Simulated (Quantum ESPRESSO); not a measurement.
# Calculated records

```
BaFeO3: energy against a fixed spin moment
1.0
     4.02000    0.00000    0.00000
     0.00000    4.02000    0.00000
     0.00000    0.00000    4.02000
Ba Fe O
1 1 3
Direct
  0.00000 0.00000 0.00000
  0.50000 0.50000 0.50000
  0.50000 0.50000 0.00000
  0.00000 0.50000 0.50000
  0.50000 0.00000 0.50000
# method: PBE with U = 4.5 eV on Fe d (ortho-atomic projectors); plane waves with GBRV 1.5 PBE potentials, no spin-orbit coupling (and 1 further level or step)
# program: Quantum ESPRESSO 7.5
# settings of one run: GBRV 1.5 PBE, cutoff 544.23 eV, 6×6×6 k-mesh, 33 bands, fermi-dirac occupations, smearing width 0.1 eV, collinear spin, SCF threshold 1.00e-8, Hubbard form dudarev, Hubbard projectors ortho-atomic, starting moments 0 4 0 0 0 μB
# cost: 10 runs, 12 min in all on 2 MPI ranks of Arm Neoverse N1, shared host (the runs of this entry)
# notes: The database entry behind the starting cell differs from later determinations by our own check (an axis about 1.3 % long against later determinations). The run is spin-polarised, with a total moment of 4.26 μB a cell (absolute 4.49). The cell holds one seeded atom, so opposed orders, which may lie lower, cannot form in it. The smearing term is large for its width, so states at the Fermi level are partly filled: at this level the cell is a metal or has a gap of a few widths at most.
# moment of the free run: 4.26 μB a cell
# energy at zero total moment: 2841 meV a cell over the lowest
# ΔE/ΔM² from the lowest point to 5.04 and to 3.60 μB: 193 and 677 meV/μB²
```

[Logs and program files are shortened in this print: banners, set-up blocks, solver, clock and traceback lines can be left out without a mark of their own.]

[Logs are printed without paths, hosts, clocks, repeated set-up lines and the standing remarks that a program may print on its own settings, such as how far it seeks lower states.]

[Hosts, paths, dates, database ids (printed as entryN), source tags and the programs' standing remarks are cut or masked in the printed files.]

[Where a cell is said to come from a database of computed structures, the database is the Materials Project.]
